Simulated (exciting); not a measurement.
The W L₃ edge of atom 1 in WN2, space group P6_3/mmc, with 6 N at 2.09 Å (distorted trigonal prismatic, site symmetry -6m2), was computed at 2 levels: exchange and screened direct term (singlet BSE) and independent particles. Common settings: exciting, all-electron LAPW+lo, LDA, 5×5×2 shifted k points, 32 conduction bands, |G+q| up to 3 bohr⁻¹ (2 in the exchange term), full RPA screening with nempty = 55, Lorentzian half width 2.49 eV.

Energy from the Kohn–Sham onset, core level to the lowest empty state found on the meshes used; all runs on one relative scale:

```csv
E (eV),run 1,run 2
-11.5,0.08,0.11
-11.0,0.09,0.12
-10.5,0.09,0.13
-10.0,0.10,0.14
-9.5,0.11,0.16
-9.0,0.12,0.17
-8.5,0.13,0.19
-8.0,0.14,0.21
-7.5,0.15,0.23
-7.0,0.17,0.26
-6.5,0.18,0.29
-6.0,0.20,0.33
-5.5,0.23,0.38
-5.0,0.25,0.44
-4.5,0.29,0.51
-4.0,0.33,0.61
-3.5,0.38,0.72
-3.0,0.44,0.87
-2.5,0.52,1.05
-2.0,0.61,1.26
-1.5,0.73,1.51
-1.0,0.87,1.77
-0.5,1.04,1.99
0.0,1.22,2.14
0.5,1.41,2.18
1.0,1.58,2.13
1.5,1.72,2.00
2.0,1.82,1.83
2.5,1.85,1.63
3.0,1.84,1.44
3.5,1.77,1.27
4.0,1.67,1.12
4.5,1.54,0.99
5.0,1.40,0.89
5.5,1.26,0.81
6.0,1.13,0.74
6.5,1.01,0.69
7.0,0.92,0.65
7.5,0.86,0.63
8.0,0.81,0.61
8.5,0.77,0.60
9.0,0.74,0.59
9.5,0.72,0.58
10.0,0.70,0.57
10.5,0.69,0.56
11.0,0.68,0.55
11.5,0.66,0.53
12.0,0.64,0.51
12.5,0.62,0.49
13.0,0.60,0.46
13.5,0.57,0.44
14.0,0.54,0.43
14.5,0.52,0.41
15.0,0.51,0.41
15.5,0.50,0.41
16.0,0.50,0.41
16.5,0.50,0.41
17.0,0.50,0.40
17.5,0.49,0.39
18.0,0.48,0.37
18.5,0.46,0.36
19.0,0.45,0.35
19.5,0.43,0.34
20.0,0.42,0.33
20.5,0.41,0.33
21.0,0.40,0.32
21.5,0.39,0.31
22.0,0.38,0.30
22.5,0.37,0.29
23.0,0.36,0.28
```

Q: Which run is which, and why?

Run 1: independent particles; highest local maximum in the window at 2.6 eV. Run 2: exchange and screened direct term (singlet BSE); highest local maximum in the window at 0.4 eV. The attractive direct term pulls weight down: the curves pass 0.33 at -4.0 and -6.0 eV in the order of the runs. Fine structure above the first lines is partly noise of the 50-point mesh.

Measured cost of this study's runs, whether or not they are used above (exciting, LDA, LAPW, WN2, 6 atoms), on shared hosts:

| run | k-mesh | empty bands | hardware | runs | wall time |
| --- | --- | --- | --- | --- | --- |
| SCF | 6×6×2 | – | 4 MPI ranks of Intel Xeon at 2.70GHz | 2 | 2.2 to 2.9 min each |
| core-level BSE | 5×5×2 | 32 | 4 MPI ranks of Intel Xeon at 2.70GHz | 1 | 30 min |
| independent-particle core spectrum, from stored matrix elements | 5×5×2 | 32 | 4 threads of Intel Xeon at 2.70GHz | 1 | 3 s |

Each time is that of one step. Some steps read the files of earlier runs, which need not all be listed here.

[Banner, clock and machine lines of the logs are left out without a mark of their own.]

[Logs are printed without paths, hosts, clocks, repeated set-up lines and the standing remarks that a program may print on its own settings, such as how far it seeks lower states.]

[Hosts, paths, dates, database ids (printed as entryN), source tags and the programs' standing remarks are cut or masked in the printed files.]
